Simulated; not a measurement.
Some values are withheld and marked by numbers in brackets.

```
Bands by layer and vacuum level of monolayer InSe, strain -4 %
1.0
     3.84000    0.00000    0.00000
    -1.92000    3.32554    0.00000
     0.00000    0.00000   20.35771
Se In
2 2
Direct
  0.33333 0.66667 0.63441
  0.33333 0.66667 0.36567
  0.66667 0.33333 0.56749
  0.66667 0.33333 0.43259
# method: DFT, PBEsol, plane-wave PAW, scalar-relativistic; PAW set soft_1
# program: unnamed code
# settings of one run: cutoff 420 eV, 12×12×1 k-mesh, Fermi-Dirac occupations, smearing width 0.02 eV, photon energies (21.2, 60, 1486.7, 8047.8, 9251.7) eV, gaussian fwhm 0.3 eV, lorentzian fwhm at zero 0.2 eV, sample temperature 300 K, light unpolarised, analyser angle 90 deg from the beam (unpolarised) or the polarisation (linear), emission gaussian fwhm 0.2 eV, emission angle 45 deg from the normal, DOS method Gaussian, spectral half width 0.2 eV, supercell matrix ([1, 0, 0], [0, 1, 0], [0, 0, 1]), primitive lattice ([3.84, 0.0, 0.0], [-1.92, 3.325538, 0.0], [0.0, 0.0, 20.357712]) Å, paw, PAW set soft 1
# cost: 3 runs, 26 s in all on 4 threads of Arm Neoverse V2, shared host (the runs of this entry)
# notes: The program’s warnings: structure snapped to symmetry and xc potential rough in thin density. Spin–orbit coupling is left out, which matters for the heavy atoms here. The affinity uses the Kohn–Sham gap, which is too small, so the true affinity is lower and the true ionisation potential usually higher.
# ionisation potential: 6.01 eV
# electron affinity (Kohn–Sham): [1]
```

Q: Give the missing entries.

[1] electron affinity (Kohn–Sham) (InSe): 3.91 eV. The valence top of monolayer InSe, strain -4 % lies 6.01 eV below the vacuum and the lowest empty level 3.91 eV.

[Logs are printed without paths, hosts, clocks, repeated set-up lines and the standing remarks that a program may print on its own settings, such as how far it seeks lower states.]

[Hosts, paths, dates, database ids (printed as entryN), source tags and the programs' standing remarks are cut or masked in the printed files.]

[Maps of the electrostatic potential energy from the program leave out the sawtooth potential of an applied field or a dipole correction, so their vacuum need not be flat; work functions include it.]
